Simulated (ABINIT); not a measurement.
K2Se (Fm-3m), treated twice.

```cif
data_structure
_symmetry_space_group_name_H-M 'P 1'
_symmetry_Int_Tables_number 1
_cell_length_a 5.4278
_cell_length_b 5.4278
_cell_length_c 5.4278
_cell_angle_alpha 60.000
_cell_angle_beta 60.000
_cell_angle_gamma 60.000
_cell_volume 113.07
loop_
_atom_site_label
_atom_site_type_symbol
_atom_site_fract_x
_atom_site_fract_y
_atom_site_fract_z
_atom_site_occupancy
K1 K 0.25000 0.25000 0.25000 1
K2 K 0.75000 0.75000 0.75000 1
Se3 Se 0.00000 0.00000 0.00000 1
```

The cell and positions come from the Crystallography Open Database and are kept as given unless a step says otherwise.

The first (ABINIT, G0W0 on LDA, norm-conserving files, 2×2×2 mesh, 95 bands, screening to 106.1 eV, Godby-Needs plasmon pole) moved the gap on the mesh from 1.90 eV to 3.10 eV.

What gap does the second give (ABINIT, evGW on LDA, norm-conserving files, 2×2×2 mesh, 95 bands, screening to 106.1 eV, Godby-Needs plasmon pole, carried to self-consistency)?

3.65 eV, that is +0.55 eV from the first. Updating W too weakens the screening and widens the gap further.

The 2×2×2 mesh is coarse for this cell, which bears on the long-range parts of exchange and screening.

In the updated screening the q = 0 part is built from Kohn-Sham bands under a rigid shift, the other q from the quasiparticle levels.

Wall times in the study that this comes from, which may hold more runs than are used here (ABINIT, LDA, K2Se, 3 atoms, cutoff 48 Ha), on shared hosts:

| run | k-mesh | bands | screening cutoff | frequencies | hardware | runs | wall time |
| --- | --- | --- | --- | --- | --- | --- | --- |
| SCF | 6×6×6 | – | – | – | 4 MPI ranks of Arm Neoverse V1 | 1 | 58 s |
| states at fixed density | 2×2×2 | 103 | – | – | 3 MPI ranks of Arm Neoverse V1 | 1 | 46 s |
| screening | 2×2×2 | 95 | 3.9 Ha | plasmon pole | 4 MPI ranks of Arm Neoverse V1 | 1 | 18 s |
| G0W0 self-energy | 2×2×2 | 95 | 3.9 Ha | plasmon pole | 4 MPI ranks of Arm Neoverse V1 | 1 | 8.7 s |
| screening, one cycle | 2×2×2 | 95 | 3.9 Ha | plasmon pole | 4 MPI ranks of Arm Neoverse V1 | 6 | 8.8 to 12 s each |
| evGW self-energy, one cycle | 2×2×2 | 95 | 3.9 Ha | plasmon pole | 4 MPI ranks of Arm Neoverse V1 | 3 | 18 s each |

Each time is that of one step. Some steps read the files of earlier runs, which need not all be listed here.

[Paths, hosts, dates, memory and timing lines, banners, echoed tables and standing remarks are left out of the program output.]

[Logs are printed without paths, hosts, clocks, repeated set-up lines and the standing remarks that a program may print on its own settings, such as how far it seeks lower states.]

[Runs of the session that timed out or met a known fault of the program may be left out.]

[Hosts, paths, dates, database ids (printed as entryN), source tags and the programs' standing remarks are cut or masked in the printed files.]

[G0W0 gaps are taken among the corrected bands and points alone; a level outside them can change the order at an edge.]

[Where the unnamed code stands beside ABINIT at settings called matched, ABINIT's density can come from a denser mesh and the files from another edition; pairs whose starting gaps differed by over 0.03 eV were left out, so agreement reads better than it is.]
